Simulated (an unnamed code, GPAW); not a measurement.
**SnPbSe2 (model structure): what the settings do to the optical spectrum**

Settings are changed, step by step, from a base run on SnPbSe2 (model structure). The cell was made here by substitution or stacking, whether or not such a phase is known. The cell is first relaxed with the unnamed code.

Program: GPAW 26.7.0. Level of theory: DFT, revPBE, plane-wave PAW (GPAW data sets), scalar-relativistic, RPA, optical limit. Results are calculated unless marked as measured.

### Step 1. Set-up

The cell holds 4 atoms: 1 Pb, 1 Sn and 2 Se. Cell: a = 4.896 Å, b = 4.145 Å, c = 29.892 Å, α = 90.0°, β = 90.0°, γ = 90.0°. All Ge replaced by Pb in a single layer of SnGeSe2. Vacuum lies along c. The height across the vacuum is the one that the program set for its solve, not the one typed.

### Step 2. Relaxation

Spectra hang on bond lengths, so the cell is first brought to its minimum.

This step: DFT, revPBE, plane-wave PAW, default files, scalar-relativistic, relaxation (unnamed code).

Contents of input.yaml:

```yaml
crystal:
  lattice:
    - [4.89636634, 0.0, 0.0]
    - [0.0, 4.14531651, 0.0]
    - [0.0, 0.0, 18.90971978]
  atoms:
    - { symbol: Pb, position: [0.48898564, 0.5, 0.58054502] }
    - { symbol: Sn, position: [0.0, 0.0, 0.41945498] }
    - { symbol: Se, position: [0.13241914, 0.0, 0.57037869] }
    - { symbol: Se, position: [0.6019789, 0.5, 0.44323649] }
  periodic: [true, true, false]
kpoints:
  mp_grid: { grid: [5, 6, 1] }
scf:
  occupations: { method: fermi_dirac, width: 0.05 }
hamiltonian:
  xc: revpbe
output:
  forces: true
  stress: true
relax:
  f_tol: 0.02
  max_steps: 50
  cell: {}
```

Command:

```bash
$ dft run input.yaml --threads 1 --pin off --max-ram 4096MiB --backend cpu --events-out ev --progress --plain --runs-dir out
```

Numbers of over 12 decimals in the logs are rounded to 6 here.

The program printed:

```text
[...]
F+E_penalty+E_count = -28896.28326851 eV   max|allowed force component| = 1.717e-2 eV/Å   (the final SCF, on the basis selected at the relaxed cell)
  cell:  # Å, volume = 592.4766 Å³
    - [4.524105, 0, 0]
    - [0, 4.381055, 0]
    - [0, 0, 29.892335]
  atoms:
    - { symbol: Pb, position: [0.535768, 0.500000, 0.365359] }
    - { symbol: Sn, position: [0.017718, 0, 0.272493] }
    - { symbol: Se, position: [0.076054, 0, 0.364400] }
    - { symbol: Se, position: [0.593843, 0.500000, 0.271549] }
[key lines of the parts left out:]
SCF converged after 10 iterations
Free energy (F): -28896.283269 eV
Fermi energy:    -3.741591 eV
P = ½ c Tr σ = -0.0207 N/m
```

The job ended after 3.7 min (1 thread of Arm Neoverse V1, shared host; peak memory 0.72 GiB).

With the open boundary the program solves in a cell lengthened to 29.9 Å along the normal; volumes below are of that cell.

The steps of the relaxation:

```
step  energy less that of the first step (eV)  largest force component (eV/Å)  volume (Å³)
   1                                   0.0000                          1.5461       606.72
   2                                  -0.3230                          0.6344       611.44
   3                                  -0.3904                          0.1488       615.81
   4                                  -0.4050                          0.0831       617.00
   5                                  -0.4119                          0.0939       615.98
   6                                  -0.4293                          0.1190       607.22
   7                                  -0.4381                          0.0880       593.76
   8                                  -0.4391                          0.0363       593.78
   9                                  -0.4399                          0.0171       592.48
 10*                                  -0.4398                          0.0172       592.48
```

Relaxation steps marked * repeat the geometry before them on a plane-wave basis chosen anew for their cell, so energy and pressure can jump there.

Forces are held to the 2 operations that the run works with; a distortion that breaks them can't arise in this run.

| cell as run | before | after | change |
| --- | --- | --- | --- |
| a (Å) | 4.896 | 4.524 | -7.6 % |
| b (Å) | 4.145 | 4.381 | +5.7 % |

The atoms that moved most (Å, along periodic axes as changes of fractional coordinates times the final cell, across vacuum about the mean position):

| atom | dx | dy | dz | length |
| --- | --- | --- | --- | --- |
| Se3 | -0.255 | 0.000 | 0.107 | 0.277 |
| Se4 | -0.037 | 0.000 | -0.264 | 0.267 |
| Sn2 | 0.080 | 0.000 | 0.214 | 0.228 |
| Pb1 | 0.212 | 0.000 | -0.057 | 0.219 |

The relaxed structure:

```xyz
4
Lattice="4.5241 0.0000 0.0000 0.0000 4.3811 0.0000 0.0000 0.0000 29.8923" Properties=species:S:1:pos:R:3
Pb    2.4239    2.1905   10.9214
Sn    0.0802    0.0000    8.1455
Se    0.3441    0.0000   10.8928
Se    2.6866    2.1905    8.1172
```

The relaxation ends with a largest force component of 0.017 eV/Å.

### Step 3. Ground state

The self-consistent density comes first; it also tells whether there is a gap, which decides the occupations and the need for a Drude term.

This step: DFT, revPBE, plane-wave PAW (GPAW data sets), scalar-relativistic, ground state (GPAW 26.7.0).

The cell differs from the one that the last finished run ended in (c 29.892 → 18.910 Å).

Contents of gs.py:

```python
from ase import Atoms
from ase.dft.bandgap import bandgap
from gpaw import GPAW, PW, FermiDirac

atoms = Atoms(['Pb', 'Sn', 'Se', 'Se'],
              cell=[[4.524104566400, 0.000000000000, 0.000000000000],
                    [0.000000000000, 4.381055326100, 0.000000000000],
                    [0.000000000000, 0.000000000000, 18.909719780000]],
              scaled_positions=[[0.535768305500, 0.500000000000, 0.574146574200],
                                [0.017717898100, 0.000000000000, 0.427345146300],
                                [0.076054104100, 0.000000000000, 0.572631492200],
                                [0.593843372400, 0.500000000000, 0.425853425800]],
              pbc=[True, True, False])
atoms.calc = GPAW(mode=PW(400), xc='revPBE', kpts={'size': (5, 5, 1), 'gamma': True},
                  occupations=FermiDirac(0.05), maxiter=150, txt='gs.txt')
print('energy (eV)', atoms.get_potential_energy())
print('Fermi level (eV)', atoms.calc.get_fermi_level())
print('valence electrons', atoms.calc.get_number_of_electrons())
print('gap (eV)', bandgap(atoms.calc, output=None)[0])
print('direct gap (eV)', bandgap(atoms.calc, direct=True, output=None)[0])
atoms.calc.write('gs.gpw')
```

Command:

```bash
$ OMP_NUM_THREADS=1 python gs.py
```

The program printed:

```text
__  _  _
 | _ |_)|_||  |
 |__||  | ||/\| - 26.7.0

Versions:
  Python: 3.12.14
  ASE:    3.29.0
  Numpy:  2.5.5
  Scipy:  1.18.1
  Libxc:  7.0.0

Input parameters:
  mode=PW(ecut=400.0),
  kpts=MonkhorstPack(size=(5, 5, 1), gamma=True),
  maxiter=150,
  occupations=Occupations(name='fermi-dirac', width=0.05, fixmagmom=False),
  xc=XC(name='revPBE')

Diagonalizing LCAO Hamiltonian
Converting LCAO to pw mode
[...]
|         24 |         2.940 |     0.000 |
|         25 |         3.224 |     0.000 |

Gap: 1.237 eV
Transition (v -> c):
  (s=0, k=6, n=19, [0.40, 0.00, 0.00]) -> (s=0, k=2, n=20, [0.00, 0.40, 0.00])
Direct/indirect transitions are different
Direct gap: 1.263 eV
Transition at: (s=0, k=6, n=19, [0.40, 0.00, 0.00])
vacuum-level: 3.009  # V

--- standard output ---
energy (eV) -15.350069
Fermi level (eV) -0.765966
valence electrons 40.0
gap (eV) 1.237234
direct gap (eV) 1.263177
[key lines of the parts left out:]
Converged in 11 steps
Free energy:     -15.350069
dipole moment: (-23.478985, -30.935457, 0.075974)  # |e|*Ang
```

Read-outs, printed or worked out from the files:

```
energy                 : -15.35 eV
Fermi energy           : -0.7660 eV
gap on the k-mesh      : 1.237 eV
direct gap on the mesh : 1.263 eV
electrons              : 40
```

There is a gap, 1.24 eV on this mesh (points off the mesh can give less), so no carriers' term is needed.

### Step 4. Bands for the response

At the fixed density, many empty bands are solved on the mesh of the response, since the spectrum sums over them.

This step: DFT, revPBE, plane-wave PAW (GPAW data sets), scalar-relativistic, bands at fixed density (GPAW 26.7.0).

Contents of nscf.py:

```python
from ase.dft.bandgap import bandgap
from gpaw import GPAW, FermiDirac

calc = GPAW('gs.gpw').fixed_density(kpts={'size': (14, 15, 1), 'gamma': True}, nbands=82, convergence={'bands': 76},
                                    occupations=FermiDirac(0.001), txt='nscf.txt')
print('gap (eV)', bandgap(calc, output=None)[0])
print('direct gap (eV)', bandgap(calc, direct=True, output=None)[0])
print('top band over the Fermi level (eV)', min(calc.get_eigenvalues(kpt=k)[75] for k in range(len(calc.get_ibz_k_points()))) - calc.get_fermi_level())
calc.write('full.gpw', mode='all')
```

Command:

```bash
$ OMP_NUM_THREADS=1 python nscf.py
```

The program printed:

```text
Diagonalizing LCAO Hamiltonian
Converting LCAO to pw mode
convergence criteria:
- Maximum integral of absolute [eigenst]ate change: 4e-08 eV^2 / valence electron
maximum number of iterations: 150

SCF iterations
|iter     |      energy | eigst |  dens |
|iter:   1||             | +3.46 |       |
|iter:   2||             | +2.18 |       |
|iter:   3||             | +1.45 |       |
[...]
|iter:  20||             | -7.03 |       |
|iter:  21||             | -7.34 |       |
|iter:  22||             | -7.66c|       |
SCF steps: 22
  __  _  _
 | _ |_)|_||  |
 |__||  | ||/\| - 26.7.0

Versions:
  Python: 3.12.14
  ASE:    3.29.0
  Numpy:  2.5.5
  Scipy:  1.18.1
  Libxc:  7.0.0

Input parameters:
  mode=PW(ecut=400.0),
  convergence={'bands': 76},
  gpts=array([21, 21, 90]),
  kpts=MonkhorstPack(size=(14, 15, 1), gamma=True),
  maxiter=150,
  nbands=82,
  occupations=Occupations(name='fermi-dirac', width=0.001, fixmagmom=False),
  parallel={},
  xc=XC(name='revPBE')

--- standard output ---
gap (eV) 1.213222
direct gap (eV) 1.213222
top band over the Fermi level (eV) 15.920916
```

This step gave:

```
gap on the k-mesh      : 1.213 eV
direct gap on the mesh : 1.213 eV
```

### Step 5. Dielectric function, RPA

Local fields let the induced charge screen the field inside the cell, which as a rule lowers ε, most along directions where the density is uneven.

This step: DFT, revPBE, plane-wave PAW (GPAW data sets), scalar-relativistic, RPA, optical limit (GPAW 26.7.0).

Contents of df.py:

```python
from gpaw.response.df import DielectricFunction

df = DielectricFunction('full.gpw', frequencies={'type': 'nonlinear', 'domega0': 0.03, 'omega2': 8},
                        ecut=80,
                        eta=0.1,
                        nbands=76,
                        truncation='2D',
                        txt='df.txt')
for direction in ['x', 'y', 'z']:
    df.get_polarizability(xc='RPA', direction=direction, filename=f'df_{direction}.csv')
```

Command:

```bash
$ OMP_NUM_THREADS=1 python df.py
```

The program printed:

```text
Using integrator: PointIntegrator
NonLinearFrequencyDescriptor(from 0.000 to 39.674 eV, 434 points)
Nonperiodic BCs:  [False False  True]
Using integrator: PointIntegrator
NonLinearFrequencyDescriptor(from 0.000 to 39.674 eV, 434 points)
Nonperiodic BCs:  [False False  True]

Calculating chi0 body with:
    Ground state adapter containing:
    Number of spins: 1
    Number of kpoints: 210
    Number of irreducible kpoints: 64
    Number of completely occupied states: 20
    Number of partially occupied states: 20

    Linear response parametrization:
    q_c: [0.0, 0.0, 0.0]
[...]
Calculating chi0 optical extensions with:
    Ground state adapter containing:
    Number of spins: 1
    Number of kpoints: 210
    Number of irreducible kpoints: 64
    Number of completely occupied states: 20
    Number of partially occupied states: 20

    Linear response parametrization:
    Number of frequency points: 434
    Planewave cutoff: 80.0
    Number of bands: 76
    Number of planewaves: 619
    Broadening (eta): 0.1
Integrating chi0 head and wings.

Symmetries of q_c:
    Direct symmetries (Uq -> q): 2
    Indirect symmetries (TUq -> q): 2
In total 4 allowed symmetries.

64 groups of equivalent kpoints. 69.523810% reduction.

Integral kind: spectral function wings
```

Read-outs, printed or worked out from the files:

- static polarisability along x: 7.199 Å
- strongest absorbance peak: 2.849 eV
- peak absorbance: 19.52 %

The absorbance of the free sheet has structure finer than the step of the table below, so its rows give means over 0.5 eV, whole bins alone (the curve runs from 0 to 15.8 eV). Peaks (eV: height): E ∥ x 2.86: 19.5, 8.09: 7.10; E ∥ y 2.82: 19.1, 8.03: 7.08.

Values under the direct gap are tails of Lorentzian lines. Table of absorbance of the free sheet by photon energy; means over each step:

| photon energy (eV) | E ∥ x (%) | E ∥ y (%) |
| --- | --- | --- |
| 0.5 | 0.0594 | 0.0579 |
| 1.0 | 0.781 | 0.450 |
| 1.5 | 3.70 | 4.12 |
| 2.0 | 9.37 | 12.0 |
| 2.5 | 15.6 | 16.0 |
| 3.0 | 17.5 | 16.9 |
| 3.5 | 12.5 | 12.0 |
| 4.0 | 9.38 | 9.64 |
| 4.5 | 7.12 | 6.76 |
| 5.0 | 6.28 | 6.51 |
| 5.5 | 4.75 | 4.94 |
| 6.0 | 4.50 | 5.22 |
| 6.5 | 4.28 | 4.95 |
| 7.0 | 4.07 | 4.65 |
| 7.5 | 4.84 | 5.15 |
| 8.0 | 6.48 | 6.32 |
| 8.5 | 5.92 | 5.60 |
| 9.0 | 5.30 | 4.90 |
| 9.5 | 4.63 | 4.36 |
| 10.0 | 4.50 | 4.07 |
| 10.5 | 4.52 | 3.97 |
| 11.0 | 4.52 | 4.10 |
| 11.5 | 4.51 | 3.89 |
| 12.0 | 4.03 | 3.68 |
| 12.5 | 3.87 | 4.00 |
| 13.0 | 3.71 | 3.48 |
| 13.5 | 3.09 | 2.75 |
| 14.0 | 2.35 | 2.27 |
| 14.5 | 2.12 | 2.02 |
| 15.0 | 1.95 | 1.90 |
| 15.5 | 1.84 | 1.76 |

### Step 6. Scissors of 1 eV

A scissors shift moves all empty bands up rigidly, as a cheap stand-in for the quasiparticle correction.

df.py, as its differences from that of step 5:

```diff
@@ -7,4 +7,5 @@
                         truncation='2D',
+                        eshift=1,
                         txt='df.txt')
-for direction in ['x', 'y', 'z']:
+for direction in ['x']:
     df.get_polarizability(xc='RPA', direction=direction, filename=f'df_{direction}.csv')
```

Command:

```bash
$ OMP_NUM_THREADS=1 python df.py
```

The program printed:

```text
Using integrator: PointIntegrator
NonLinearFrequencyDescriptor(from 0.000 to 39.674 eV, 434 points)
Nonperiodic BCs:  [False False  True]
Using integrator: PointIntegrator
NonLinearFrequencyDescriptor(from 0.000 to 39.674 eV, 434 points)
Nonperiodic BCs:  [False False  True]

Calculating chi0 body with:
    Ground state adapter containing:
    Number of spins: 1
    Number of kpoints: 210
    Number of irreducible kpoints: 64
    Number of completely occupied states: 20
    Number of partially occupied states: 20

    Linear response parametrization:
    q_c: [0.0, 0.0, 0.0]
[...]
Calculating chi0 optical extensions with:
    Ground state adapter containing:
    Number of spins: 1
    Number of kpoints: 210
    Number of irreducible kpoints: 64
    Number of completely occupied states: 20
    Number of partially occupied states: 20

    Linear response parametrization:
    Number of frequency points: 434
    Planewave cutoff: 80.0
    Number of bands: 76
    Number of planewaves: 619
    Broadening (eta): 0.1
Integrating chi0 head and wings.

Symmetries of q_c:
    Direct symmetries (Uq -> q): 2
    Indirect symmetries (TUq -> q): 2
In total 4 allowed symmetries.

64 groups of equivalent kpoints. 69.523810% reduction.

Integral kind: spectral function wings
```

This step gave:

```
static polarisability along x : 5.279 Å
strongest absorbance peak     : 3.847 eV
peak absorbance               : 24.61 %
```

The runs together. Absorbance of the free sheet against photon energy; read off at these points:

```csv
photon energy (eV),base run (%),scissors of 1 eV (%)
0.00,0,0
0.50,0.0502,0.0137
1.00,0.486,0.0651
1.50,3.95,0.211
2.00,9.93,1.03
2.50,15.6,6.45
2.86,19.5,8.19
3.00,16.5,14.2
3.50,11.8,20.5
3.85,9.08,24.6
4.00,9.69,21.0
4.50,6.78,14.8
5.00,6.71,11.9
5.50,4.85,8.29
6.00,4.51,8.04
6.50,4.07,5.80
7.00,3.81,5.32
7.50,4.88,4.75
8.00,6.96,4.41
8.09,7.10,4.47
8.50,5.69,5.57
9.00,5.39,7.83
9.50,4.77,6.40
10.00,4.52,6.06
10.50,4.73,5.34
11.00,4.64,5.07
11.50,4.69,5.26
12.00,4.03,5.15
12.50,3.87,5.23
13.00,3.68,4.46
13.50,3.08,4.28
14.00,2.37,4.07
14.50,2.10,3.39
15.00,1.91,2.61
15.50,1.78,2.30
```

The static polarisability goes from 7.20 to 5.28 Å and the strongest peak goes from 2.85 to 3.85 eV.

### Step 7. Outcome

- static polarisability along x: 7.20 Å
- strongest absorbance peak: 2.85 eV
- peak absorbance: 19.5 %

In words: The static polarisability moves in “scissors of 1 eV” (-27 %). In the base run the highest peak of the absorbance is 19.5 % of normally incident light, at 2.85 eV (E ∥ x, up to 16 eV). Excitons and phonon-assisted transitions are missing; revPBE gaps are as a rule too small, which pulls the onset down and the polarisability up, while the missing spin-orbit coupling works the other way with such heavy atoms. Spin-orbit coupling is left out although heavy atoms are present. The sum runs over mesh points, so small or evenly spaced maxima can still be ripples of the mesh. The curves end at 16 eV, about where the summed bands run out. GPAW gives the polarisability directly, with the Coulomb interaction cut off across the sheet.

[Machine, clock and banner lines and Python warnings are left out of the logs.]

[Logs are printed without paths, hosts, clocks, repeated set-up lines and the standing remarks that a program may print on its own settings, such as how far it seeks lower states.]

[Hosts, paths, dates, database ids (printed as entryN), source tags and the programs' standing remarks are cut or masked in the printed files.]
